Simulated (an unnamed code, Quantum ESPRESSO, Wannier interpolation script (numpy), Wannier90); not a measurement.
# OsRu: intrinsic spin Hall effect, part 2 of 3

How well does OsRu turn a charge current into a spin current?

Quantum ESPRESSO and Wannier90; PBE, plane waves, spinors with spin–orbit coupling; Wannier interpolation.

So far. Step 2 (Self-consistent run): The run, held to time reversal, converged; its Fermi energy lies at 24.96 eV on this program's zero.

## Step 7: Check of the interpolation

Level of this step: PBE plane-wave DFT on spinors with spin-orbit coupling, PseudoDojo norm-conserving fully relativistic potentials; Wannier interpolation (Wannier90).

Before any sum the model is held against the path.

Input file w.win:

```
(the same file with)
geninterp = true
```

On the command line:

```console
$ OMP_NUM_THREADS=1 postw90.x w > geninterp.out
```

The log of the run:

```text
[excerpt: banners, tables of k-points and intermediate centres left out]
                                    SYSTEM
                                    ------
                              Lattice Vectors (Ang)
                    a_1     2.727010   0.000000   0.000000
                    a_2    -1.363505   2.361660   0.000000
                    a_3     0.000000   0.000000   4.300320
                   Unit Cell Volume:      27.69523  (Ang^3)
                        Reciprocal-Space Vectors (Ang^-1)
                    b_1     2.304056   1.330247  -0.000000
                    b_2     0.000000   2.660495   0.000000
                    b_3     0.000000  -0.000000   1.461097
 *----------------------------------------------------------------------------*
 |   Site       Fractional Coordinate          Cartesian Coordinate (Ang)     |
 +----------------------------------------------------------------------------+
 | ru   1   0.33333   0.66667   0.00000   |   -0.00000   1.57444   0.00000    |
 | os   1   0.66667   0.33333   0.50000   |    1.36351   0.78722   2.15016    |
 *----------------------------------------------------------------------------*
 *-------------------------------- POSTW90 -----------------------------------*
 |  Number of Wannier Functions               :                36             |
 |  Number of electrons per state             :                 1             |
 |  Scissor shift applied to conduction bands :             0.000             |
 |  Number of valence bands                   :       not defined             |
 |  Fermi energy (eV)                         :             0.000             |
 |  Output verbosity (1=low, 5=high)          :                 1             |
 |  Timing Level (1=low, 5=high)              :                 1             |
[... cut ...]
 *----------------------------------------------------------------------------*
 *----------------------------------------------------------------------------*
 *------------------------Generic Band Interpolation--------------------------*
 |  Compute Properties at given k-points      :                 T             |
 |  Calculate band gradients                  :                 F             |
 |  Write data into a single file             :                 T             |
 *----------------------------------------------------------------------------*
 *---------------------------------- K-MESH ----------------------------------*
 +----------------------------------------------------------------------------+
 |                    Distance to Nearest-Neighbour Shells                    |
 |                    ------------------------------------                    |
 |          Shell             Distance (Ang^-1)          Multiplicity         |
 |          -----             -----------------          ------------         |
 +----------------------------------------------------------------------------+
 | The b-vectors are chosen automatically                                     |
 | The following shells are used:                       1,  2                 |
 +----------------------------------------------------------------------------+
 |                        Shell   # Nearest-Neighbours                        |
 |                        -----   --------------------                        |
 |                          1               6                                 |
 |                          2               2                                 |
 +----------------------------------------------------------------------------+
 | Completeness relation is fully satisfied [Eq. (B1), PRB 56, 12847 (1997)]  |
 +----------------------------------------------------------------------------+
 |                  b_k Vectors (Ang^-1) and Weights (Ang^2)                  |
 |                  ----------------------------------------                  |
 |            No.         b_k(x)      b_k(y)      b_k(z)        w_b           |
 |            ---        --------------------------------     --------        |
 +----------------------------------------------------------------------------+
 |                           b_k Directions (Ang^-1)                          |
 |                           -----------------------                          |
 |            No.           x           y           z                         |
 |            ---        --------------------------------                     |
 +----------------------------------------------------------------------------+
 Reading restart information from file w.chk :
 written on   at 20:32:29 ... done
 *---------------------------------------------------------------------------*
 |                      Generic Band Interpolation routines                  |
 *---------------------------------------------------------------------------*
 |                                All done.                                  |
 *---------------------------------------------------------------------------*
 *===========================================================================*
 *===========================================================================*
 All done: postw90 exiting
```

Wannier model against the run's bands. The electronic bands at the labelled points (eV, zero at the Fermi level; # counts the bands kept):

```tsv
point	#13	#14	#15	#16	#17	#18	#19	#20
Γ	-1.86	-1.86	-1.62	-1.62	-1.38	-1.38	0.49	0.49
halfway	-1.85	-1.85	-1.05	-1.05	-0.75	-0.75	-0.30	-0.30
M	-1.72	-1.72	1.31	1.31	2.11	2.11	2.56	2.56
halfway	-1.63	-1.59	1.17	1.19	1.61	1.67	1.96	2.00
K	-1.30	-1.23	0.80	1.07	1.18	1.38	1.70	1.75
halfway	-1.84	-1.69	-0.99	-0.96	-0.22	-0.16	0.74	0.78
Γ	-1.86	-1.86	-1.62	-1.62	-1.38	-1.38	0.49	0.49
halfway	-2.32	-2.32	-1.16	-1.16	-0.73	-0.73	-0.73	-0.55
A	-2.89	-2.89	-2.84	-2.84	0.34	0.34	0.43	0.43
halfway	-1.84	-1.84	-1.72	-1.72	0.52	0.52	0.70	0.70
L	-0.15	-0.15	0.28	0.28	1.42	1.42	2.40	2.40
```

The same for DFT:

```tsv
point	#13	#14	#15	#16	#17	#18	#19	#20
Γ	-1.86	-1.86	-1.62	-1.62	-1.38	-1.38	0.49	0.49
M	-1.72	-1.72	1.31	1.31	2.11	2.11	2.56	2.56
K	-1.30	-1.23	0.80	1.07	1.18	1.38	1.70	1.75
Γ	-1.86	-1.86	-1.62	-1.62	-1.38	-1.38	0.49	0.49
A	-2.88	-2.88	-2.82	-2.82	0.34	0.34	0.42	0.42
L	-0.16	-0.16	0.28	0.28	1.43	1.43	2.38	2.38
```

Read from the output:

* miss along the path near the Fermi energy, r.m.s.: 0.0298 eV
* miss along the path near the Fermi energy, largest: 0.2145 eV

## Step 8: Berry-phase sums

Now the model is summed over the zone. Several meshes show the convergence; the finer ones use the symmetry of the state to skip equivalent points.

A script takes Wannier90's subspace and gauge as they are, with no iterations of its own, and reads the exact spin matrices. Pairs of states closer than 0.02 eV are damped in the spin and orbital sums (the key broadening serves the optics alone). Meshes are rounded to multiples of the Wannier mesh, and the results are averaged over the point group, which imposes its zeros and equalities. 

Input file berry.in:

```
seed = w
model = wannier90
reduce_mesh = true
fermi_energy = 24.96330
temperature = 300
threads = 2
electrons = 16
meshes = 24 24 12  54 54 27  78 78 39
outer_window = 14.94 69.71
frozen_window = 14.94 27.96
broadening = 0.2
plane = -0.5 -0.0 -0.5  1 0 0  0 0 1
plane_points = 61
node_window = 0.2
node_mesh = 14
```

On the command line:

```console
$ python berry.py berry.in
```

The log of the run:

```text
Wannier interpolation of Berry-phase quantities

 bands 74, functions 36, k-points 108 (6 6 3), neighbours 8
 states in the outer window: 68 to 72; frozen: 20 to 24
 subspace: Omega_I = 29.4229 A^2 [...]; least singular value of the projections 7.48e-02; [...]; share on the trial orbitals 0.9895
 total spread 50.5247 A^2
   n      centre (A)                     spread (A^2)
   1    0.0000    1.5744    0.0000     2.0271
   2    0.0000    1.5744    0.0000     2.0271
   3    0.0000    1.5744    0.0000     2.1287
   4    0.0000    1.5744    0.0000     2.1287
   5    0.0000    1.6153    0.0000     2.1013
   6    0.0000    1.6153    0.0000     2.1013
[...]
sums are averaged over 24 operations of the point group (12 with time reversal)
 Fermi level of the model for 16 electrons at 300 K: 24.8850 eV (-78 meV from the typed one)
 model ready after 7 s

 anomalous Hall conductivity at the Fermi level (S/cm)
   mesh            T = 0: yz          zx          xy    |  T: yz          zx          xy       seconds   points summed
   24   24   12          0.0         0.0         0.0  |         0.0         0.0         0.0       8.9      6912
   54   54   27          0.0         0.0         0.0  |         0.0         0.0         0.0       8.4      6480
   78   78   39          0.0         0.0         0.0  |         0.0         0.0         0.0      20.2     15876
 mesh 24 24 12: spin Hall z:xy x:yz y:zx    -213.3       6.3    -273.5; orbital    5705.9    7102.8    5691.0; Nernst   0.000   0.000   0.000
 mesh 54 54 27: spin Hall z:xy x:yz y:zx    -121.5      -0.1    -162.9; orbital    5505.7    7605.2    5704.0; Nernst   0.000   0.000   0.000
 mesh 78 78 39: spin Hall z:xy x:yz y:zx    -160.7     159.4    -305.6; orbital    5524.1    7055.5    5746.2; Nernst   0.000   0.000   0.000
 largest part removed by the averaging on the shifted mesh 24 24 12 (noise of model and mesh): ahc 30, shc 75, ohc 30

 at the Fermi level, T = 300 K: states below 15.998, density of states 1.441 /eV a cell
[...]
plasma energies xx yy zz (eV):    7.872    7.872    8.845
[...]
spin Hall conductivity ((hbar/e) S/cm); rows current, columns field
   x         0.0        0.0        0.0
             0.0        0.0      159.4
             0.0      305.6        0.0
   y         0.0        0.0     -159.4
             0.0        0.0        0.0
          -305.6        0.0        0.0
   z         0.0     -160.7        0.0
           160.7        0.0        0.0
             0.0        0.0        0.0
 orbital (atom-centred) Hall conductivity ((hbar/e) S/cm); rows current, columns field
   x         0.0        0.0        0.0
             0.0        0.0     7055.5
             0.0    -5746.2        0.0
   y         0.0        0.0    -7055.5
             0.0        0.0        0.0
          5746.2        0.0        0.0
   z         0.0     5524.1        0.0
         -5524.1        0.0        0.0
             0.0        0.0        0.0
[...]
curvature map on 61 x 61 points: largest |Omega| x y z (A^2)       30.8       53.4        0.0

 touching points of neighbouring bands within 0.2 eV: 16 found (5 s; the search isn't exhaustive)
    k (fractional)              lower band  E-EF (eV)  Chern number
   0.2995   0.0833   0.0000       15       0.112 line or unresolved
   0.0833   0.2995   0.0000       15       0.112 line or unresolved
   0.0001   0.0001   0.3794       18       0.041 line or unresolved
   0.0000   0.0000  -0.3396       18      -0.173 line or unresolved
   0.0000   0.3768  -0.3475       15      -0.124 line or unresolved
   0.3768   0.0000  -0.3475       15      -0.124 line or unresolved
   0.4418   0.4418  -0.3454       15       0.110 line or unresolved
  -0.1163  -0.4418   0.3454       15       0.110 line or unresolved
  -0.4418  -0.1163   0.3454       15       0.110 line or unresolved
   0.4418   0.4418   0.3454       15       0.110 line or unresolved
   0.3660  -0.2860   0.0000       15      -0.072 line or unresolved
  -0.2860   0.3660   0.0000       15      -0.072 line or unresolved
  -0.1163  -0.4418  -0.3454       15       0.110 line or unresolved
  -0.4418  -0.1163  -0.3454       15       0.110 line or unresolved
   0.4418   0.1163  -0.3454       15       0.110 line or unresolved
   0.1163   0.4418  -0.3454       15       0.110 line or unresolved

 done after 55 s
```

It took 56 s on 2 threads; peak memory 0.49 GiB.

Counting electrons on the dense mesh moves the Fermi energy by -78 meV from the typed one; the mesh and smearing of the self-consistent run and the miss of the model all enter. All sums of the script use the moved value.

The model follows the run's bands within 1.5 eV of the Fermi energy to 30 meV r.m.s. and 214 meV at worst, inside the 50 and 400 meV that were set as limits.

On the meshes from coarse to fine the spin Hall component z:xy at 300 K reads -213, -122 and -161 (hbar/e) S/cm. The last step changes it by about 24 %, so the sum is not converged.

T = 300 K, mesh [78, 78, 39]. Spin Hall conductivity against shift of the Fermi energy, zero at the neutral filling; values in (hbar/e) S/cm:

```tsv
shift of the Fermi energy (eV)	z:xy	x:yz	y:zx
-1.50	-443	86.6	-971
-1.40	-451	261	-857
-1.30	-418	439	-683
-1.20	-367	580	-688
-1.10	-370	761	-809
-1.00	-382	860	-717
-0.90	-308	849	-653
-0.80	-316	641	-662
-0.65	-406	238	-400
-0.55	-416	91.4	-432
-0.45	-393	32.1	-398
-0.35	-359	-55.2	-380
-0.25	-311	-95.7	-397
-0.15	-253	37.3	-293
-0.05	-187	115	-282
0.00	-161	159	-306
0.05	-119	99.1	-226
0.15	-86.1	194	-172
0.25	-32.5	57.6	-68.4
0.35	-3.1	19.5	49.4
0.45	12.3	-134	-140
0.55	77.8	-352	-96.3
0.65	121	-387	-228
0.80	245	-896	-794
0.90	268	-1392	-854
1.00	366	-1843	-689
1.10	562	-1908	-371
1.20	827	-1846	-201
1.30	964	-1826	-125
1.40	1270	-1140	-298
1.50	1603	-452	-198
```

Sign(Ω) log10(1 + |Ω|/Å²), Ω along y of the filled states over k along [1.0, 0.0, 0.0] and k along [0.0, 0.0, 1.0].

Ten even steps from '_' (-1.00) to '@' (1.00), each cell a mean:
```
==::++++++++++++++========================++++++++++++++::==
**==******++++++++========================++++++++******==**
******##****++++++====------====------====++++++****##******
++++**######**++====------========------====++**######**++++
====++==##%%##================================##%%##==++====
====++++**@@##--============================--##@@**++++====
==++++++++@@##--++========================++--##@@++++++++==
++++++++++@@@@++++==========++++==========++++@@@@++++++++++
++++++++++%%@@++++++======++++++++======++++++@@%%++++++++++
++++++++++####++++++======++++++++======++++++####++++++++++
++++++++++****==++++======++++++++======++++==****++++++++++
==========----++====++++++========++++++====++----==========
==========::::======++++++========++++++======::::==========
==========..__======++++++========++++++======__..==========
==========____====++++++++++====++++++++++====____==========
++========__::**==++++++++++++++++++++++++==**::__========++
++++====--__::**++++++++++++++++++++++++++++**::__--====++++
++++==++::..::++++++++++++++++++++++++++++++++::..::++==++++
====--::::::--==++++******++++++++******++++==--::::::--====
------::----======++++******++++******++++======----::------
--++------========++++++++++====++++++++++========------++--
++##====================================================##++
```
Columns: k along [1.0, 0.0, 0.0] from -0.5 to 0.5; rows upwards: k along [0.0, 0.0, 1.0] from -0.5 to 0.5.

Touching points found near the Fermi energy:

```tsv
k1	k2	k3	lower band of the model	E - EF (eV)	Chern number (0: line or unresolved)
0.2995	0.0833	0	15	0.112	0
0.0833	0.2995	0	15	0.112	0
1.00e-4	1.00e-4	0.3794	18	0.041	0
0	0	-0.3396	18	-0.173	0
0	0.3768	-0.3475	15	-0.124	0
0.3768	0	-0.3475	15	-0.124	0
0.4418	0.4418	-0.3454	15	0.11	0
-0.1163	-0.4418	0.3454	15	0.11	0
-0.4418	-0.1163	0.3454	15	0.11	0
0.4418	0.4418	0.3454	15	0.11	0
0.366	-0.286	0	15	-0.072	0
-0.286	0.366	0	15	-0.072	0
-0.1163	-0.4418	-0.3454	15	0.11	0
-0.4418	-0.1163	-0.3454	15	0.11	0
0.4418	0.1163	-0.3454	15	0.11	0
0.1163	0.4418	-0.3454	15	0.11	0
```

Lorentzian half width 0.2 eV; sound only where both levels lie in the frozen window. Table of interband conductivity by photon energy:

```tsv
photon energy (eV)	Re xx = Re yy (S/cm)	Re zz (S/cm)
0.000	1966	2583
0.200	2152	2905
0.400	2466	3526
0.600	2643	4505
0.800	2835	5998
1.000	3130	6989
1.200	3652	7289
1.400	4672	6948
1.600	6186	7101
1.800	8164	8214
2.000	10993	10149
2.200	13785	12200
2.400	15716	13269
2.600	16068	12783
2.800	15120	11709
3.000	13920	10826
3.200	13322	10560
3.400	13391	10625
3.600	13921	10851
3.800	13715	10989
4.000	12245	11086
4.200	10825	11209
4.400	9586	11537
4.600	8604	11262
4.800	7861	9567
5.000	7530	7990
5.200	7251	6942
5.400	6828	6272
5.600	6230	5775
5.800	5559	5328
6.000	5047	4980
```

(Continued in part 3 of 3.)

[Logs and program files are shortened in this print: banners, set-up blocks, solver, clock and traceback lines can be left out without a mark of their own.]

[Logs are printed without paths, hosts, clocks, repeated set-up lines and the standing remarks that a program may print on its own settings, such as how far it seeks lower states.]

[Hosts, paths, dates, database ids (printed as entryN), source tags and the programs' standing remarks are cut or masked in the printed files.]

[Where a cell is said to come from a database of computed structures, the database is the Materials Project.]

[Lattice constants of own cells that a recipe calls measured were typed without a cited source.]

[This study's Quantum ESPRESSO runs used version 7.5.]
